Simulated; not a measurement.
## The vacancy V_O in SiO2 (P3_121) at charge +2

Aim: the structure, spin and electronic states of V_O in SiO2 (P3_121) with charge +2. The model is a cell of 72 host atoms with 1 O taken out.

Main program and level: unnamed code; plane-wave PAW DFT, r2SCAN; relaxation and single points of a defect supercell at fixed charge in a uniform background.

### 1. The starting structure

The cell holds 71 atoms: 24 Si and 47 O. Its edges and angles: a = 9.842 Å, b = 9.842 Å, c = 10.833 Å, α = 90.0°, β = 90.0°, γ = 120.0°. It derives from SiO2 (space group P3_121). Nearest the centre at fractional (0.293, 0.428, 0.559): Si10 at 1.61 Å, Si29 at 1.62 Å, O15 at 2.62 Å, O33 at 2.62 Å, O9 at 2.62 Å, O34 at 2.64 Å, O4 at 2.65 Å, O14 at 2.65 Å. The cell carries charge +2.

Known beforehand: the electronic dielectric constant, (2.49, 2.49, 2.52), and the static one, (4.64, 4.64, 4.86), computed on the host (DFPT, PBEsol, on the r2SCAN cell), and a cell off the functional's own equilibrium shifts the ionic part.

The cell's shortest repeat is 9.8 Å.

### 2. Relaxing the atoms, r2SCAN

Each atom starts 0.05 Å or so off its site in a random direction. Forces are taken at one point at (¼, ¼, ¼). The cell holds 2 electrons fewer than the neutral one, with a uniform background that keeps it neutral on the whole.

Input file qp2.relax/input.yaml:

```yaml
crystal:
  lattice:
    - [9.84220413, 0.0, 0.0]
    - [-4.92110207, 8.52359881, 0.0]
    - [0.0, 0.0, 10.83306953]
  atoms:
    - { symbol: Si, position: [0.26551436, 0.26551436, 0.0] }
    - { symbol: Si, position: [0.0, 0.23448564, 0.33333333] }
    - { symbol: Si, position: [0.23448564, 0.0, 0.16666667] }
    - { symbol: O, position: [0.13451903, 0.2066065, 0.39229212] }
    - { symbol: O, position: [0.2933935, 0.42791253, 0.05895878] }
    - { symbol: O, position: [0.07208747, 0.36548097, 0.22562545] }
    - { symbol: O, position: [0.2066065, 0.13451903, 0.10770788] }
    - { symbol: O, position: [0.36548097, 0.07208747, 0.27437455] }
    - { symbol: O, position: [0.42791253, 0.2933935, 0.44104122] }
    - { symbol: Si, position: [0.26551436, 0.26551436, 0.5] }
    - { symbol: Si, position: [0.0, 0.23448564, 0.83333333] }
    - { symbol: Si, position: [0.23448564, 0.0, 0.66666667] }
    - { symbol: O, position: [0.13451903, 0.2066065, 0.89229212] }
    - { symbol: O, position: [0.07208747, 0.36548097, 0.72562545] }
    - { symbol: O, position: [0.2066065, 0.13451903, 0.60770788] }
    - { symbol: O, position: [0.36548097, 0.07208747, 0.77437455] }
    - { symbol: O, position: [0.42791253, 0.2933935, 0.94104122] }
    - { symbol: Si, position: [0.26551436, 0.76551436, 0.0] }
    - { symbol: Si, position: [0.0, 0.73448564, 0.33333333] }
    - { symbol: Si, position: [0.23448564, 0.5, 0.16666667] }
    - { symbol: O, position: [0.13451903, 0.7066065, 0.39229212] }
    - { symbol: O, position: [0.2933935, 0.92791253, 0.05895878] }
    - { symbol: O, position: [0.07208747, 0.86548097, 0.22562545] }
    - { symbol: O, position: [0.2066065, 0.63451903, 0.10770788] }
    - { symbol: O, position: [0.36548097, 0.57208747, 0.27437455] }
    - { symbol: O, position: [0.42791253, 0.7933935, 0.44104122] }
    - { symbol: Si, position: [0.26551436, 0.76551436, 0.5] }
    - { symbol: Si, position: [0.0, 0.73448564, 0.83333333] }
    - { symbol: Si, position: [0.23448564, 0.5, 0.66666667] }
    - { symbol: O, position: [0.13451903, 0.7066065, 0.89229212] }
    - { symbol: O, position: [0.2933935, 0.92791253, 0.55895878] }
    - { symbol: O, position: [0.07208747, 0.86548097, 0.72562545] }
    - { symbol: O, position: [0.2066065, 0.63451903, 0.60770788] }
    - { symbol: O, position: [0.36548097, 0.57208747, 0.77437455] }
    - { symbol: O, position: [0.42791253, 0.7933935, 0.94104122] }
    - { symbol: Si, position: [0.76551436, 0.26551436, 0.0] }
    - { symbol: Si, position: [0.5, 0.23448564, 0.33333333] }
    - { symbol: Si, position: [0.73448564, 0.0, 0.16666667] }
    - { symbol: O, position: [0.63451903, 0.2066065, 0.39229212] }
    - { symbol: O, position: [0.7933935, 0.42791253, 0.05895878] }
    - { symbol: O, position: [0.57208747, 0.36548097, 0.22562545] }
    - { symbol: O, position: [0.7066065, 0.13451903, 0.10770788] }
    - { symbol: O, position: [0.86548097, 0.07208747, 0.27437455] }
    - { symbol: O, position: [0.92791253, 0.2933935, 0.44104122] }
    - { symbol: Si, position: [0.76551436, 0.26551436, 0.5] }
    - { symbol: Si, position: [0.5, 0.23448564, 0.83333333] }
    - { symbol: Si, position: [0.73448564, 0.0, 0.66666667] }
    - { symbol: O, position: [0.63451903, 0.2066065, 0.89229212] }
    - { symbol: O, position: [0.7933935, 0.42791253, 0.55895878] }
    - { symbol: O, position: [0.57208747, 0.36548097, 0.72562545] }
    - { symbol: O, position: [0.7066065, 0.13451903, 0.60770788] }
    - { symbol: O, position: [0.86548097, 0.07208747, 0.77437455] }
    - { symbol: O, position: [0.92791253, 0.2933935, 0.94104122] }
    - { symbol: Si, position: [0.76551436, 0.76551436, 0.0] }
    - { symbol: Si, position: [0.5, 0.73448564, 0.33333333] }
    - { symbol: Si, position: [0.73448564, 0.5, 0.16666667] }
    - { symbol: O, position: [0.63451903, 0.7066065, 0.39229212] }
    - { symbol: O, position: [0.7933935, 0.92791253, 0.05895878] }
    - { symbol: O, position: [0.57208747, 0.86548097, 0.22562545] }
    - { symbol: O, position: [0.7066065, 0.63451903, 0.10770788] }
    - { symbol: O, position: [0.86548097, 0.57208747, 0.27437455] }
    - { symbol: O, position: [0.92791253, 0.7933935, 0.44104122] }
    - { symbol: Si, position: [0.76551436, 0.76551436, 0.5] }
    - { symbol: Si, position: [0.5, 0.73448564, 0.83333333] }
    - { symbol: Si, position: [0.73448564, 0.5, 0.66666667] }
    - { symbol: O, position: [0.63451903, 0.7066065, 0.89229212] }
    - { symbol: O, position: [0.7933935, 0.92791253, 0.55895878] }
    - { symbol: O, position: [0.57208747, 0.86548097, 0.72562545] }
    - { symbol: O, position: [0.7066065, 0.63451903, 0.60770788] }
    - { symbol: O, position: [0.86548097, 0.57208747, 0.77437455] }
    - { symbol: O, position: [0.92791253, 0.7933935, 0.94104122] }
  host:
    repeats: [2, 2, 2]
    atoms:
      - { symbol: Si, position: [0.53102872, 0.53102872, 0.0] }
      - { symbol: Si, position: [0.0, 0.46897128, 0.66666667] }
      # ... 7 more atoms of the perfect host
total_charge: 2
basis:
  ecutwfc: 500
  xc_grid: 2
hamiltonian:
  xc: r2scan
  pseudopotentials: { kind: paw, paw: { folder: soft_1 } }
kpoints:
  mp_grid: { grid: [1, 1, 1], shift: [0.25, 0.25, 0.25] }
scf:
  occupations: { method: fixed }
  max_iter: 80
output:
  forces: true
  charged_corrections:
    epsilon: [2.49, 2.49, 2.52]
    static_epsilon: [4.64, 4.64, 4.86]
    defect_position: [0.293394, 0.427913, 0.558959]
relax:
  f_tol: 0.02
  max_steps: 80
  random_displacement: { amplitude: 0.05, seed: 6549 }
checkpoint:
  write: "../qp2.relax.run"
  compress: false
  write_wavefunctions: true
  write_every: 100000
```

Launch:

```console
$ dft run input.yaml --threads 8 --pin off --max-ram 22609MiB --backend cpu --events-out ev --progress --plain --runs-dir out
```

Numbers of over 12 decimals in the logs are rounded to 6 here.

Log:

```text
[... repeated set-up lines and file paths are left out, and long positions are rounded to six places ...]
Engine: dft, aarch64-unknown-linux-gnu
Pseudopotentials: kind: paw
Pseudopotential: Si, paw, valence charge 4, recommended cutoff 500 eV (meta_gga), soft_1/Si.paw
Pseudopotential: O, paw, valence charge 6, recommended cutoff 500 eV (meta_gga), soft_1/O.paw
Functional definition: r2SCAN
  parameter k0 = 0.174
  parameter k1 = 0.065
  parameter a1 = 4.9479
  exchange = r2scan_x(k0 = k0, k1 = k1, a1 = a1)
  correlation = r2scan_c
Crystal: 71 atoms, lattice volume = 908.797 Å³
Basis set: ecut = 500 eV, 23025 PW (Γ), exchange–correlation on 144×144×160 points (8 copies of the dense FFT grid, shifted against one another)
Bands: 259, of which v1, the nominal top of the filled ones, is band 188 counted from 1 (187 counted from 0)
Symmetry: 1 space group operations
k-points: 1
Non-local potential: Si, projectors of the file, l = 0: 2, l = 1: 2, l = 2: 1
Non-local potential: O, projectors of the file, l = 0: 2, l = 1: 2, l = 2: 1
PAW form: soft (Blöchl's): semilocal exchange-correlation on the pseudo side does not see the compensation charge
PAW frozen core: Si, regenerated for the run's functional (the file was generated under x = pbe(κ = 0.804, μ = 0.219515), c = pbe(β = 0.066725))
PAW frozen core: O, regenerated for the run's functional (the file was generated under x = pbe(κ = 0.804, μ = 0.219515), c = pbe(β = 0.066725))
PAW one-centre angular grid: Si, 302 points (default); XC on 160 Gauss nodes
PAW one-centre angular grid: O, 302 points (default); XC on 160 Gauss nodes
Initial density: superposition of atomic densities (chi_scale 0.1, normalization cell, long waves kept (reshape's long-wave potential 0.20 eV rms))
Initial wavefunctions: pseudopotential atomic-orbital guess
Functional: x = r2scan, c = r2scan; τ floored in thin density (d = 2e-4 eV/Å³)
SCF iter   1: F=—  HF=-42191.590394 eV  |F-HF|=—  |Δ(HF+E_count)|=         —  Δρ=1.41e-1  dr2=1.72e2  dr2_τ=1.74e1  ethr=3.10e-3  ⟨swp⟩=6.0  Hψ=992  notcnv=0  defer=69
preconditioner: auto → Resta (q_TF=auto, 2.355 Å⁻¹)  ε∞=2.5  [insulator: Δε(μ)=3.572 eV  Ē_g=19.224 eV  n_scr=212 (ndim 8)  ℏωp=23.9 eV  f_vac=0.005  ε∞_Penn≈2.5]
SCF iter   2: F=—  HF=-42148.796264 eV  |F-HF|=—  |Δ(HF+E_count)|=    4.28e1  Δρ=5.07e-2  dr2=1.83e1  dr2_τ=3.93e0  ethr=3.10e-3  ⟨swp⟩=5.0  Hψ=607  notcnv=0  defer=69
SCF iter   3: F=—  HF=-42153.785601 eV  |F-HF|=—  |Δ(HF+E_count)|=    4.99e0  Δρ=3.36e-2  dr2=1.18e1  dr2_τ=6.79e-1  ethr=3.10e-3  ⟨swp⟩=3.0  Hψ=461  notcnv=0  defer=69
SCF iter   4: F=—  HF=-42152.133285 eV  |F-HF|=—  |Δ(HF+E_count)|=    1.65e0  Δρ=2.19e-2  dr2=5.88e0  dr2_τ=1.94e-1  ethr=3.10e-3  ⟨swp⟩=3.0  Hψ=244  notcnv=0  defer=69
SCF iter   5: F=—  HF=-42153.359174 eV  |F-HF|=—  |Δ(HF+E_count)|=    1.23e0  Δρ=2.03e-2  dr2=5.92e0  dr2_τ=3.18e-1  ethr=1.56e-3  ⟨swp⟩=3.0  Hψ=416  notcnv=0  defer=69
SCF iter   6: F=—  HF=-42152.742422 eV  |F-HF|=—  |Δ(HF+E_count)|=   6.17e-1  Δρ=2.34e-2  dr2=7.85e0  dr2_τ=1.97e-1  ethr=1.56e-3  ⟨swp⟩=2.0  Hψ=195  notcnv=0  defer=69
SCF iter   7: F=—  HF=-42152.711753 eV  |F-HF|=—  |Δ(HF+E_count)|=   3.07e-2  Δρ=1.07e-2  dr2=3.46e0  dr2_τ=4.26e-2  ethr=1.56e-3  ⟨swp⟩=1.0  Hψ=267  notcnv=0  defer=69
SCF iter   8: F=—  HF=-42152.510354 eV  |F-HF|=—  |Δ(HF+E_count)|=   2.01e-1  Δρ=9.60e-3  dr2=2.69e0  dr2_τ=1.65e-2  ethr=9.21e-4  ⟨swp⟩=1.0  Hψ=193  notcnv=0  defer=69
SCF iter   9: F=—  HF=-42152.185569 eV  |F-HF|=—  |Δ(HF+E_count)|=   3.25e-1  Δρ=6.11e-3  dr2=9.01e-1  dr2_τ=8.66e-3  ethr=7.16e-4  ⟨swp⟩=2.0  Hψ=195  notcnv=0  defer=69
SCF iter  10: F=—  HF=-42152.103352 eV  |F-HF|=—  |Δ(HF+E_count)|=   8.22e-2  Δρ=3.26e-3  dr2=1.95e-1  dr2_τ=4.19e-3  ethr=2.40e-4  ⟨swp⟩=1.0  Hψ=267  notcnv=0  defer=69
SCF iter  11: F=—  HF=-42152.121495 eV  |F-HF|=—  |Δ(HF+E_count)|=   1.81e-2  Δρ=1.43e-2  dr2=4.90e0  dr2_τ=7.76e-2  ethr=5.19e-5  ⟨swp⟩=2.0  Hψ=339  notcnv=0  defer=69  recentre
SCF iter  12: F=—  HF=-42152.143456 eV  |F-HF|=—  |Δ(HF+E_count)|=   2.20e-2  Δρ=5.22e-3  dr2=8.10e-1  dr2_τ=8.25e-3  ethr=5.19e-5  ⟨swp⟩=2.0  Hψ=298  notcnv=0  defer=69
SCF iter  13: F=—  HF=-42152.093682 eV  |F-HF|=—  |Δ(HF+E_count)|=   4.98e-2  Δρ=3.15e-3  dr2=1.65e-1  dr2_τ=3.73e-3  ethr=5.19e-5  ⟨swp⟩=2.0  Hψ=195  notcnv=0  defer=69
SCF iter  14: F=—  HF=-42152.103623 eV  |F-HF|=—  |Δ(HF+E_count)|=   9.94e-3  Δρ=3.56e-3  dr2=3.83e-1  dr2_τ=4.20e-3  ethr=4.39e-5  ⟨swp⟩=1.0  Hψ=267  notcnv=0  defer=69  recentre
SCF iter  15: F=—  HF=-42152.089846 eV  |F-HF|=—  |Δ(HF+E_count)|=   1.38e-2  Δρ=1.83e-3  dr2=6.40e-2  dr2_τ=7.81e-4  ethr=4.39e-5  ⟨swp⟩=1.0  Hψ=193  notcnv=0  defer=69
SCF iter  16: F=—  HF=-42152.087708 eV  |F-HF|=—  |Δ(HF+E_count)|=   2.14e-3  Δρ=1.60e-3  dr2=5.60e-2  dr2_τ=6.36e-4  ethr=1.70e-5  ⟨swp⟩=1.0  Hψ=193  notcnv=0  defer=69
SCF iter  17: F=—  HF=-42152.085533 eV  |F-HF|=—  |Δ(HF+E_count)|=   2.17e-3  Δρ=1.13e-3  dr2=2.67e-2  dr2_τ=3.78e-4  ethr=1.49e-5  ⟨swp⟩=1.0  Hψ=193  notcnv=0  defer=69
SCF iter  18: F=—  HF=-42152.083855 eV  |F-HF|=—  |Δ(HF+E_count)|=   1.68e-3  Δρ=6.42e-4  dr2=1.18e-2  dr2_τ=1.32e-4  ethr=7.10e-6  ⟨swp⟩=1.0  Hψ=193  notcnv=0  defer=69
SCF iter  19: F=—  HF=-42152.084120 eV  |F-HF|=—  |Δ(HF+E_count)|=   2.64e-4  Δρ=1.12e-3  dr2=3.18e-2  dr2_τ=4.42e-4  ethr=3.14e-6  ⟨swp⟩=1.0  Hψ=193  notcnv=0  defer=67  recentre
SCF iter  20: F=—  HF=-42152.083836 eV  |F-HF|=—  |Δ(HF+E_count)|=   2.83e-4  Δρ=5.51e-4  dr2=7.12e-3  dr2_τ=9.47e-5  ethr=3.14e-6  ⟨swp⟩=1.0  Hψ=193  notcnv=0  defer=67
SCF iter  21: F=—  HF=-42152.084492 eV  |F-HF|=—  |Δ(HF+E_count)|=   6.56e-4  Δρ=4.97e-4  dr2=5.98e-3  dr2_τ=7.03e-5  ethr=1.89e-6  ⟨swp⟩=1.0  Hψ=193  notcnv=0  defer=66
SCF iter  22: F=—  HF=-42152.084299 eV  |F-HF|=—  |Δ(HF+E_count)|=   1.94e-4  Δρ=4.97e-5  dr2=3.18e-5  dr2_τ=2.03e-6  ethr=1.59e-6  ⟨swp⟩=1.0  Hψ=193  notcnv=0  defer=66
SCF iter  23: F=—  HF=-42152.084294 eV  |F-HF|=—  |Δ(HF+E_count)|=   5.14e-6  Δρ=2.41e-5  dr2=1.34e-5  dr2_τ=1.48e-7  ethr=8.45e-9  ⟨swp⟩=2.0  Hψ=334  notcnv=0  defer=66
SCF iter  24: F=—  HF=-42152.084294 eV  |F-HF|=—  |Δ(HF+E_count)|=   7.23e-7  Δρ=3.46e-5  dr2=2.24e-5  dr2_τ=4.92e-7  ethr=2.66e-9  ⟨swp⟩=4.0  Hψ=663  notcnv=0
SCF iter  25: F=-42152.084291 eV  HF=-42152.084294 eV  |F-HF|=2.77e-6  |Δ(HF+E_count)|=   7.65e-7  Δρ=1.09e-5  dr2=3.27e-6  dr2_τ=4.76e-8  ethr=2.66e-9  ⟨swp⟩=3.0  Hψ=640  notcnv=0
SCF 1 converged in 25 iterations: F = -42152.084291 eV  dr2 = 3.27e-6
  greatest PAW one-centre occupation: 0.875 electrons in one spin orbital (limit 2), on the O atom at site 33 (counted from 0), in its partial waves of l = 0
relax step   1: F+E_penalty+E_count = -42152.08429074 eV  Δ(F+E_penalty+E_count) = +0.000e0 eV  max|allowed force component| = 3.599e0 eV/Å  Δτ_max = 0.0000 Å  (25 SCF iters, dr2 threshold 1.00e-5 eV, accepted)
[... the SCF cycles and remarks between the steps are left out from here to the last step ...]
relax step   2: F+E_penalty+E_count = -42154.14609379 eV  Δ(F+E_penalty+E_count) = -2.062e0 eV  max|allowed force component| = 2.705e0 eV/Å  Δτ_max = 0.0610 Å  (12 SCF iters, dr2 threshold 1.00e-4 eV, accepted)
relax step   3: F+E_penalty+E_count = -42156.79570340 eV  Δ(F+E_penalty+E_count) = -2.650e0 eV  max|allowed force component| = 2.761e0 eV/Å  Δτ_max = 0.1948 Å  (6 SCF iters, dr2 threshold 1.00e-4 eV, accepted)
relax step   4: F+E_penalty+E_count = -42157.95643165 eV  Δ(F+E_penalty+E_count) = -1.161e0 eV  max|allowed force component| = 1.302e0 eV/Å  Δτ_max = 0.2000 Å  (6 SCF iters, dr2 threshold 1.00e-4 eV, accepted)
relax step   5: F+E_penalty+E_count = -42158.36042898 eV  Δ(F+E_penalty+E_count) = -4.040e-1 eV  max|allowed force component| = 6.216e-1 eV/Å  Δτ_max = 0.2000 Å  (6 SCF iters, dr2 threshold 1.00e-4 eV, accepted)
relax step   6: F+E_penalty+E_count = -42158.59398556 eV  Δ(F+E_penalty+E_count) = -2.336e-1 eV  max|allowed force component| = 4.094e-1 eV/Å  Δτ_max = 0.2000 Å  (6 SCF iters, dr2 threshold 8.59e-5 eV, accepted)
relax step   7: F+E_penalty+E_count = -42158.82040161 eV  Δ(F+E_penalty+E_count) = -2.264e-1 eV  max|allowed force component| = 5.582e-1 eV/Å  Δτ_max = 0.1986 Å  (6 SCF iters, dr2 threshold 3.82e-5 eV, accepted)
relax step   8: F+E_penalty+E_count = -42159.08356639 eV  Δ(F+E_penalty+E_count) = -2.632e-1 eV  max|allowed force component| = 7.696e-1 eV/Å  Δτ_max = 0.1939 Å  (6 SCF iters, dr2 threshold 1.00e-4 eV, accepted)
relax step   9: F+E_penalty+E_count = -42159.11516732 eV  Δ(F+E_penalty+E_count) = -3.160e-2 eV  max|allowed force component| = 1.405e0 eV/Å  Δτ_max = 0.1968 Å  (6 SCF iters, dr2 threshold 1.00e-4 eV, accepted)
relax step  10: F+E_penalty+E_count = -42159.29292733 eV  Δ(F+E_penalty+E_count) = -1.778e-1 eV  max|allowed force component| = 1.585e-1 eV/Å  Δτ_max = 0.1731 Å  (6 SCF iters, dr2 threshold 1.00e-4 eV, accepted)
relax step  11: F+E_penalty+E_count = -42159.30900048 eV  Δ(F+E_penalty+E_count) = -1.607e-2 eV  max|allowed force component| = 9.150e-2 eV/Å  Δτ_max = 0.0530 Å  (8 SCF iters, dr2 threshold 1.57e-6 eV, accepted)
relax step  12: F+E_penalty+E_count = -42159.31012539 eV  Δ(F+E_penalty+E_count) = -1.125e-3 eV  max|allowed force component| = 1.544e-2 eV/Å  Δτ_max = 0.0103 Å  (7 SCF iters, dr2 threshold 5.23e-7 eV, accepted)
iter 1 solved again at ethr=1.30e-11 eV; its pass at ethr=3.10e-3 eV (dr2=4.89e-8 eV) is discarded
SCF iter   1: F=—  HF=-42159.310125 eV  |F-HF|=—  |Δ(HF+E_count)|=         —  Δρ=2.64e-6  dr2=4.86e-8  dr2_τ=3.47e-9  ethr=1.30e-11  ⟨swp⟩=1.0  Hψ=591  notcnv=0  defer=64
SCF iter   2: F=-42159.310125 eV  HF=-42159.310125 eV  |F-HF|=6.98e-10  |Δ(HF+E_count)|=   1.03e-8  Δρ=9.47e-7  dr2=8.14e-9  dr2_τ=6.20e-10  ethr=1.29e-11  ⟨swp⟩=4.0  Hψ=766  notcnv=0
SCF 13 converged in 2 iterations: F = -42159.310125 eV  dr2 = 8.14e-9
relax step  13: F+E_penalty+E_count = -42159.31012540 eV  Δ(F+E_penalty+E_count) = -1.332e-8 eV  max|allowed force component| = 1.544e-2 eV/Å  Δτ_max = 0.0000 Å  (2 SCF iters, accepted)
NSCF: frozen V_eff on 1 k-points
the band table was solved once a step of the walk had ended and its energy, with any forces and stress, was formed, with the checks that follow a solve (1427 applications of the Hamiltonian). They found nothing against the state; [...]
iter 1 solved again at ethr=2.17e-12 eV; its pass at ethr=3.10e-3 eV (dr2=8.16e-9 eV) is discarded
SCF iter   1: F=—  HF=-42159.310125 eV  |F-HF|=—  |Δ(HF+E_count)|=         —  Δρ=9.47e-7  dr2=8.13e-9  dr2_τ=6.18e-10  ethr=2.17e-12  ⟨swp⟩=2.0  Hψ=880  notcnv=0
SCF iter   2: F=-42159.310125 eV  HF=-42159.310125 eV  |F-HF|=7.49e-10  |Δ(HF+E_count)|=  2.76e-10  Δρ=4.80e-7  dr2=2.53e-9  dr2_τ=7.47e-11  ethr=2.16e-12  ⟨swp⟩=2.0  Hψ=451  notcnv=0
SCF 14 converged in 2 iterations: F = -42159.310125 eV  dr2 = 2.53e-9
NSCF: frozen V_eff on 1 k-points
the band table was solved once a step of the walk had ended and its energy, with any forces and stress, was formed, with the checks that follow a solve (919 applications of the Hamiltonian). They found nothing against the state; [...]
SCF converged after 2 iterations
Free energy (F): -42159.310125 eV
Harris-Foulkes:  -42159.310125 eV  (|F-HF|=7.49e-10)
Internal energy: -42159.310125 eV  (E = F + TS)
E sigma→0 (E₀):  -42159.310125 eV
Fermi energy:    2.026956 eV
--- Per-component energies (eV) ---
  E_band       = -1958.915737
  E_kinetic    = 9197.340520
  E_local      = -23839.207936  (includes V_loc(G=0)·N_el)
  E_nonlocal   = 2933.210693
  E_hartree    = 8840.760548
  E_xc         = -4630.832494
  E_vxc        = -6093.004710  (∫ρ·V_xc dr)
  E_paw        = -20235.302493  (= ΣΔE_a)
  E_vpaw       = -2219.942036  (= ΣTr[D̂ρ^β])
  E_aug_tail   = 0.013282  (compensation charges beyond the density's cutoff)
  E_vtau       = 381.152799  (kinetic-family band-sum trace: ∫τ·v_τ [+ j·A + Jᵃ·Aᵃ] dr)
  E_ewald      = -14421.956619
  E_core_change = -3.335627  (= ΣΔE_core)
  E_smearing   = -0.000000  (= −TS)
  E_closure    = 0.000000  (closes the sum)
  E_deformation_potential = 23.483621  (in the stress; not in F)
  Σ components = -42159.310125   (vs F -42159.310125, Δ=0.00e0)
--- Forces (eV/Å), atoms counted from 1 ---
  atom   1  Si    -0.00097475    -0.00058288    -0.00207345
  atom   2  Si    -0.00436266     0.00654524    -0.00530836
  [... 1 atom left out ...]
  atom   4  O      0.01416629     0.00049454     0.01217546
  [... 4 atoms left out ...]
  atom   9  O     -0.00235033    -0.00133955    -0.00111499
  atom  10  Si    -0.01377694     0.00206860    -0.01539765
  [... 3 atoms left out ...]
  atom  14  O     -0.00070112    -0.00154118     0.00117442
  atom  15  O     -0.00005411    -0.00241581     0.00319855
  [... 9 atoms left out ...]
  atom  25  O     -0.00291148    -0.00149248    -0.00289345
  atom  26  O      0.00544331    -0.00160503    -0.00299465
  [... 2 atoms left out ...]
  atom  29  Si     0.00544979     0.00430313    -0.00335237
  [... 3 atoms left out ...]
  atom  33  O     -0.00048193    -0.00448980     0.00562439
  atom  34  O     -0.00601495    -0.00106366    -0.00191150
  [... 37 atoms left out ...]
  max |Σ_I F_I| component: 2.66e-3 eV/Å
--- Charged-cell corrections in eV (Makov–Payne, q = +2.000 e, ε = [4.640, 4.640, 4.860]) ---
  F (periodic)     = -42159.310125  (uncorrected; the corrections below are reported, never added to it)
  E_corr1          = +1.791898  (monopole, q²α_M/2ε̄L, of the cell on which ε is isotropic)
  F Makov-Payne    = -42157.518227  (F + E_corr1; no measured alignment; for a localised charge, not one spread in a band: unchecked)
  no potential alignment in this run, which stands beside a crystal: run the host's input off dft write-host-input, and read the two finished runs by dft place-levels (neither reads a slab, a wire or a sheet, whose cell leaves a vacuum)
--- Band table (eV) ---
  k-point 0: bands = ["-19.0733", "-18.8176", "-18.2861", "-18.1449", [... 251 left out ...] "14.6515", "14.7134", "14.7520", "14.8246"]
--- Relaxed structure (13 steps of the walk, 13 accepted, 0 SCFs on fresh bases) ---
  F+E_penalty+E_count = -42159.31012540 eV   max|allowed force component| = 1.544e-2 eV/Å
  atoms:
    - { symbol: Si, position: [0.274019, 0.267373, -0.000938] }
    - { symbol: Si, position: [-0.013617, 0.234495, 0.327311] }
    [... 1 atom left out ...]
    - { symbol: O, position: [0.121581, 0.207157, 0.393919] }
    [... 4 atoms left out ...]
    - { symbol: O, position: [0.413815, 0.264045, 0.426440] }
    - { symbol: Si, position: [0.245133, 0.201426, 0.477339] }
    [... 3 atoms left out ...]
    - { symbol: O, position: [0.067116, 0.397355, 0.750515] }
    - { symbol: O, position: [0.206356, 0.141891, 0.614093] }
    [... 9 atoms left out ...]
    - { symbol: O, position: [0.352238, 0.567697, 0.282079] }
    - { symbol: O, position: [0.419938, 0.790322, 0.447230] }
    [... 2 atoms left out ...]
    - { symbol: Si, position: [0.194884, 0.578227, 0.748204] }
    [... 3 atoms left out ...]
    - { symbol: O, position: [0.196295, 0.658779, 0.620930] }
    - { symbol: O, position: [0.361871, 0.601325, 0.787374] }
    [... 37 atoms left out ...]
```

The job ended after 2.3 min (8 threads of Arm Neoverse V2, shared host; peak memory 2.1 GiB; 17 min of CPU time).

[end of part 1 of 2]

[Logs are printed without paths, hosts, clocks, repeated set-up lines and the standing remarks that a program may print on its own settings, such as how far it seeks lower states.]

[Hosts, paths, dates, database ids (printed as entryN), source tags and the programs' standing remarks are cut or masked in the printed files.]

[A defect's name tells the site on which it was built; relaxed atoms can leave that site.]

[For some hosts the program warned that the k-mesh of the response run may be too coarse for force constants and the static dielectric constant; such warnings are not shown here.]
